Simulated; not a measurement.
# Optical response of a layer of MnCl2 (model structure), part 2 of 2

Aim: how much light one layer of MnCl2 (model structure) absorbs, and at which energies. The structure is a model built here, which may or may not match a known phase.

DFT, PBE+U, plane-wave PAW, default files, scalar-relativistic, independent-particle optical response without local fields.

So far: Set-up; Relaxation.

## (3) Ground state and bands

The self-consistent density comes first; it also tells whether there is a gap, which decides the occupations and the need for a Drude term.

This step: DFT, PBE+U, plane-wave PAW, default files, scalar-relativistic, ground state.

The cell differs from the one that the last finished run ended in (c 29.303 → 17.790 Å).

The input, input.yaml:

```yaml
crystal:
  lattice:
    - [3.7673224558, 0.0, 0.0]
    - [1.8836612279, 3.262596951, 0.0]
    - [0.0, 0.0, 17.79]
  atoms:
    - { symbol: Mn, position: [0.0, 0.0, 0.5], spin: 4.0 }
    - { symbol: Cl, position: [0.6666666667, 0.6666666667, 0.4216606941] }
    - { symbol: Cl, position: [0.3333333333, 0.3333333333, 0.5783393059] }
magnetization:
  spin_polarized: true
kpoints:
  mp_grid: { grid: [8, 8, 1] }
  band_path:
    path:
      - [0.0, 0.0, 0.0]
      - [0.0, -0.5, 0.0]
      - [0.33333333, -0.33333333, 0.0]
      - [0.0, 0.0, 0.0]
    npoints: 20
scf:
  occupations: { method: fermi_dirac, width: 0.05 }
  n_extra_bands: 9
hamiltonian:
  xc: pbe
  pseudopotentials: { kind: paw }
  hubbard: [{ species: Mn, l: d, u_eff: 3.9 }]
output:
  forces: true
  stress: true
  populations: true
  write_bands: true
  write_density: true
  write_potential: true
  elf: true
  volumetric_format: npy
```

On the command line:

```bash
$ dft run input.yaml --threads 4 --pin off --max-ram 8192MiB --backend cpu --events-out ev --progress --plain --runs-dir out
```

Numbers of over 12 decimals in the logs are rounded to 6 here.

The log of the run:

```text
[...]
Crystal: 3 atoms, lattice volume = 218.661 Å³
Basis set: ecut = 420 eV, 4283 PW (Γ), exchange–correlation on 54×54×240 points (8 copies of the dense FFT grid, shifted against one another)
Bands: 24, of which v1, the nominal top of the filled ones, is band 15 counted from 1 (14 counted from 0)
Symmetry: 12 space group operations
[...]
k-points: 10 of 64
[...]
Starting moments: Σ|m| = 4 μB on 1 of 3 sites
[...]
SCF iter  12: F=-6060.531967 eV  HF=-6060.531967 eV  |F-HF|=2.71e-10  |Δ(HF+E_count)|=   5.16e-8  Δρ=6.16e-7 (↑6.16e-7 ↓4.97e-7)  dr2=1.02e-9  dr2_m=4.39e-10  M=5.000 μB ∫|m|=5.000 μB  ethr=2.31e-10  ⟨swp⟩=6.8  Hψ=2660  notcnv=0
SCF 1 converged in 12 iterations: F = -6060.531967 eV  dr2 = 1.02e-9
[...]
WARN: The output density's exchange-correlation potential varies sharply where the density is thin. Do not read a vacuum level from v_tot or v_xc, or from such a field of the output density. On a cell that repeats whose density bears no net charge and no dipole along the vacuum's axis use v_es (v_loc + v_h of the components); under efield.dipole_correction with no amplitude use v_es + v_field, which holds any externa [...]
NSCF: frozen V_eff on 61 k-points
SCF converged after 12 iterations
Magnetization: 5.0000 μB (17.0000 up, 12.0000 down)
Absolute magnetization: 5.0005 μB (∫|ρ↑−ρ↓|, with the PAW one-centre terms)
[...]
Per-site moments (μB) at R_I (Å): [(4.526223, 1.065591), (0.058342, 1.065591), (0.058342, 1.065591)]
Free energy (F): -6060.531967 eV
[...]
Internal energy: -6060.531967 eV  (E = F + TS)
E sigma→0 (E₀):  -6060.531967 eV
Fermi energy:    -1.754543 eV
[...]
--- Forces (eV/Å), atoms counted from 1 ---
  atom   1  Mn    -0.00000000     0.00000000     0.00000000
  atom   2  Cl     0.00000000     0.00000000     0.00081892
  atom   3  Cl     0.00000000    -0.00000000    -0.00081892
  max |Σ_I F_I| component: 1.08e-19 eV/Å
--- Stress (GPa, compression-positive) ---
        0.012856      -0.000000      -0.000000
        0.000000       0.012856      -0.000000
        0.000000      -0.000000      -0.001698
  P = ⅓ Tr σ = 0.0080 GPa (0.080 kbar)
--- Band table (eV; the first three rows and the last of 20) ---
  k-point 0 ↑: bands = [... 11 lower, -6.1263, -5.0338, -4.9074, -4.9074, -3.8298, -3.8298, 0.5454, 2.0839, ... 5 higher]
  k-point 1 ↑: bands = [... 11 lower, -6.2927, -5.1392, -4.9803, -4.9451, -4.1713, -3.8804, 1.0020, 2.5971, ... 5 higher]
  k-point 2 ↑: bands = [... 11 lower, -6.6091, -5.6228, -5.2437, -5.1097, -4.4129, -3.9344, 1.7782, 2.9952, ... 5 higher]
  k-point 9 ↓: bands = [... 11 lower, -5.2770, 0.7871, 1.0145, 1.0247, 1.3097, 1.3660, 3.6201, 4.8258, ... 5 higher]
Occupation matrices written to <dir>
--- Löwdin populations: 3 sites ---
  site symbol       q [e]    m [muB]
     0     Mn     13.7423     4.7978
     1     Cl      7.5556     0.0868
     2     Cl      7.5556     0.0868
  spilling = 0.005054 (of n_electrons = 29.000000)
```

It took 4.6 s on 4 threads of Intel Xeon Platinum 8488C (Sapphire Rapids), shared host; peak memory 0.84 GiB.

Reading the cycles: dr2 is the Hartree energy of the density residual (eV), the measure of convergence; HF is the Harris–Foulkes estimate of the energy, which meets the free energy F at convergence.

This step gave:

| Item | Value |
| --- | --- |
| free energy | -6060.5320 eV |
| Fermi energy | -1.755 eV |
| gap by band count | 4.145 eV |
| magnetization | 5 μB |
| absolute magnetization | 5.000 μB |
| site moments | 4.526, 0.05834, 0.05834 μB |
| electrons | 29 |
| symmetry operations | 12 |
| gap on the k-mesh | 4.145 eV |
| gap on the path | 4.145 eV |

There is a gap, 4.15 eV on the path, so no carriers' term is needed.

Both spins together. The electronic bands at the labelled points (eV, zero at the Fermi level; v1 is the highest filled band, c1 the lowest empty one):

```tsv
point	v4	v3	v2	v1	c1	c2	c3	c4
Γ	-3.06	-3.06	-2.08	-2.08	2.30	2.41	2.41	2.47
halfway	-3.35	-3.13	-2.66	-2.18	2.24	2.72	2.81	2.87
M	-3.67	-3.57	-2.33	-2.17	2.07	2.83	2.87	3.18
halfway	-3.68	-3.51	-2.42	-2.35	2.34	2.79	2.82	3.10
K	-3.58	-3.58	-2.47	-2.47	2.63	2.76	2.76	3.07
halfway	-3.30	-3.16	-2.48	-2.44	2.47	2.52	2.83	2.95
Γ	-3.06	-3.06	-2.08	-2.08	2.30	2.41	2.41	2.47
```

Spin density in the ca plane at fractional y = 0.000, with atoms of Mn within 0.2 Å of it.

Ten even steps from '0' (0.0 e/Å³) to '9' (7.0 e/Å³), each cell a mean:
```
00000000000000000000046200000000000000000000
00000000000000000000000000000000000000000000
00000000000000000000000000000000000000000000
00000000000000000000000000000000000000000000
00000000000000000000000000000000000000000000
00000000000000000000000000000000000000000000
00000000000000000000000000000000000000000000
00000000000000000000012100000000000000000000
00000000000000000000169300000000000000000000
```
Atoms in or near the plane, at fractional coordinates: Mn at (0.50, 0.00).

Valence density in the ca plane at fractional y = 0.000, with atoms of Mn within 0.2 Å of it. It is the smooth field of the valence electrons, not physical close to the nuclei.

Values in units of 1e0 e/Å³, 5 rows by 16 columns, each cell a mean:
```
0.0 0.0 0.0 0.0 0.0 0.0 0.0 2.7 4.5 0.1 0.0 0.0 0.0 0.0 0.0 0.0
0.0 0.0 0.0 0.0 0.0 0.0 0.1 0.2 0.2 0.2 0.0 0.0 0.0 0.0 0.0 0.0
0.0 0.0 0.0 0.0 0.0 0.0 0.2 0.2 0.2 0.3 0.0 0.0 0.0 0.0 0.0 0.0
0.0 0.0 0.0 0.0 0.0 0.0 0.1 0.3 0.4 0.1 0.0 0.0 0.0 0.0 0.0 0.0
0.0 0.0 0.0 0.0 0.0 0.0 0.0 4.5 7.5 0.1 0.0 0.0 0.0 0.0 0.0 0.0
```
Atoms in or near the plane, at fractional coordinates: Mn at (0.50, 0.00).

## (4) Spectrum

With the density converged, the vertical transitions are summed over the zone.

This step: DFT, PBE+U, plane-wave PAW, default files, scalar-relativistic, independent-particle optical response without local fields.

input.yaml, the sections that differ from step 3:

```yaml
kpoints:
  mp_grid: { grid: [8, 8, 1] }
scf:
  occupations: { method: gaussian, width: 0.02 }
output:
  optics:
    e_range: [0, 15]
    de: 0.05
    sigma: 0.15
    nscf_kmesh: { grid: [15, 15, 1] }
    bands: { spectra_wanted_up_to: 15 }
# crystal, magnetization, hamiltonian: as in step 3
```

The log of the run:

```text
[...]
Crystal: 3 atoms, lattice volume = 218.661 Å³
Basis set: ecut = 420 eV, 4283 PW (Γ)
Bands: 21, of which v1, the nominal top of the filled ones, is band 15 counted from 1 (14 counted from 0)
Symmetry: 12 space group operations
[...]
k-points: 10 of 64
[...]
Starting moments: Σ|m| = 4 μB on 1 of 3 sites
[...]
SCF iter  15: F=-6060.531978 eV  HF=-6060.531978 eV  |F-HF|=0.00e0  |Δ(HF+E_count)|=  1.82e-11  Δρ=2.52e-8 (↑2.52e-8 ↓1.95e-8)  dr2=7.18e-13  dr2_m=8.19e-13  M=5.000 μB ∫|m|=5.000 μB  ethr=1.00e-12  ⟨swp⟩=2.6  Hψ=908  notcnv=0
SCF 1 converged in 15 iterations: F = -6060.531978 eV  dr2 = 7.18e-13
[...]
output.optics: what the bands over the 55 summed would add to eps1, eps2 and the energy-loss function is held between a lower and an upper bound (8 Lanczos steps). eps1, eps2 and their loss function (loss_summed_bands) are given on every row as the summed bands alone make them. Along an axis, on a row where the two bounds hold the loss function to about 1 % of the greater of itself and 0.5 % of |1/eps|, its cell (loss_completed) is given, with the completed eps1 and eps2 that it is formed of (a cell that is left empty reads nan in the table and null in the record). The two bounds hold it so along every axis on all 301 rows up to 15.000 eV. [rest of the remark cut]
SCF converged after 15 iterations
Magnetization: 5.0000 μB (17.0000 up, 12.0000 down)
Absolute magnetization: 5.0005 μB (∫|ρ↑−ρ↓|, with the PAW one-centre terms)
[...]
Per-site moments (μB) at R_I (Å): [(4.526224, 1.065591), (0.058342, 1.065591), (0.058342, 1.065591)]
Free energy (F): -6060.531978 eV
[...]
Internal energy: -6060.531978 eV  (E = F + TS)
E sigma→0 (E₀):  -6060.531978 eV
Fermi energy:    -1.757261 eV
[...]
--- Band table (eV; the first three rows and the last of 20) ---
  k-point 0 ↑: bands = [... 11 lower, -6.1263, -5.0337, -4.9074, -4.9074, -3.8298, -3.8298, 0.5456, 2.0841, ... 2 higher]
  k-point 1 ↑: bands = [... 11 lower, -6.2926, -5.1392, -4.9803, -4.9451, -4.1713, -3.8804, 1.0022, 2.5975, ... 2 higher]
  k-point 2 ↑: bands = [... 11 lower, -6.6091, -5.6228, -5.2437, -5.1097, -4.4129, -3.9344, 1.7783, 2.9958, ... 2 higher]
  k-point 9 ↓: bands = [... 11 lower, -5.2770, 0.7871, 1.0145, 1.0247, 1.3097, 1.3661, 3.6200, 4.8259, ... 2 higher]
Occupation matrices written to <dir>
```

Run time: 25 s. Hardware: 4 threads; peak memory 1.4 GiB; 98 s of CPU time.

Read-outs, printed or worked out from the files:

| Item | Value |
| --- | --- |
| static polarisability along x | 1.251 Å |
| onset (0.5 % absorbance, or the direct gap if higher) | 5.301 eV |
| strongest absorbance peak | 12.00 eV |
| peak absorbance | 12.79 % |
| least direct gap on the mesh | 4.375 eV |
| bands summed | 55 |
| spectra valid up to | 20.27 eV |
| program's estimate of the k-sum error in Im epsilon | 0.8 % |
| electrons in the f-sum | 16.26 |

The absorbance of the free sheet, E ∥ x or y has structure finer than the step of the table below, so its rows give means over 0.25 eV, whole bins alone (the curve runs from 0 to 15 eV). Peaks (eV: height): 6.100: 9.64, 7.000: 12.5, 9.000: 12.4, 9.850: 11.8, 12.000: 12.8, 12.900: 11.4.

Table of absorbance of the free sheet, E ∥ x or y by photon energy; means over each step:

```tsv
photon energy (eV)	absorbance of the free sheet, E ∥ x or y (%)
4.00	1.3e-5
4.25	0.00204
4.50	0.0199
4.75	0.0501
5.00	0.0832
5.25	0.424
5.50	3.35
5.75	5.16
6.00	8.39
6.25	8.11
6.50	6.64
6.75	8.13
7.00	11.9
7.25	10.3
7.50	9.91
7.75	7.81
8.00	7.41
8.25	7.70
8.50	7.85
8.75	10.6
9.00	12.1
9.25	10.4
9.50	9.60
9.75	11.1
10.00	10.9
10.25	10.3
10.50	9.30
10.75	9.43
11.00	10.3
11.25	10.6
11.50	10.6
11.75	11.3
12.00	12.5
12.25	10.6
12.50	8.73
12.75	10.1
13.00	10.5
13.25	8.51
13.50	8.51
13.75	7.47
14.00	5.79
14.25	4.94
14.50	4.60
14.75	4.98
```

The Im polarisability per area, E ∥ x or y has structure finer than the step of the table below, so its rows give means over 0.5 eV, whole bins alone (the curve runs from 0 to 15 eV). Peaks (eV: height): 6.10: 2.76, 7.00: 3.23, 8.95: 2.47, 9.85: 2.13, 12.00: 1.93, 12.90: 1.57.

Table of Im polarisability per area, E ∥ x or y by photon energy; means over each step:

```tsv
photon energy (eV)	Im polarisability per area, E ∥ x or y (Å)
4.0	4.2e-5
4.5	0.00731
5.0	0.0298
5.5	0.910
6.0	2.21
6.5	1.81
7.0	2.75
7.5	2.22
8.0	1.59
8.5	1.68
9.0	2.31
9.5	1.82
10.0	1.93
10.5	1.58
11.0	1.64
11.5	1.64
12.0	1.79
12.5	1.27
13.0	1.38
13.5	1.06
14.0	0.709
14.5	0.537
```

Re polarisability per area, E ∥ x or y against photon energy:

```tsv
photon energy (eV)	Re polarisability per area, E ∥ x or y (Å)
0.0	1.25
0.5	1.26
1.0	1.27
1.5	1.29
2.0	1.33
2.5	1.38
3.0	1.45
3.5	1.55
4.0	1.69
4.5	1.91
5.0	2.31
5.5	3.37
6.0	2.86
6.5	1.72
7.0	1.37
7.5	0.377
8.0	0.614
8.5	0.996
9.0	0.414
9.5	0.226
10.0	-0.176
10.5	-0.255
11.0	-0.0979
11.5	-0.218
12.0	-0.520
12.5	-0.712
13.0	-0.940
13.5	-0.875
14.0	-0.971
14.5	-0.700
15.0	-0.645
```

## (5) What came out

```yaml
gap_on_the_path: 4.15 eV
static_polarisability_along_x: 1.25 Å
onset_0p5_absorbance_or_the_direct_gap_if_higher: 5.30 eV
strongest_absorbance_peak: 12.0 eV
peak_absorbance: 12.8 %
```

What this shows: At this level (PBE+U, independent particles) the MnCl2 sheet has a static in-plane polarisability of 1.25 Å and absorbs 0.0 % of green light at normal incidence. The absorbance passes 0.5 % only at 5.30 eV, 0.93 eV above the least direct gap: the lowest transitions are weak or forbidden for this polarisation, or few states take part. In the base run the highest peak of the absorbance is 12.8 % of normally incident light, at 12.00 eV (E ∥ x, up to 15 eV). Excitons and phonon-assisted transitions are missing, and so are local fields. In the base run ε includes the program's bounded estimate of what the bands above those summed add. The magnetic state comes from one start and need not be the lowest. In the base run the cell is 17.8 Å high, and the in-plane polarisability is (ε − 1) times that height over 4π; a run in another cell uses its own height.

[Logs are printed without paths, hosts, clocks, repeated set-up lines and the standing remarks that a program may print on its own settings, such as how far it seeks lower states.]

[Hosts, paths, dates, database ids (printed as entryN), source tags and the programs' standing remarks are cut or masked in the printed files.]
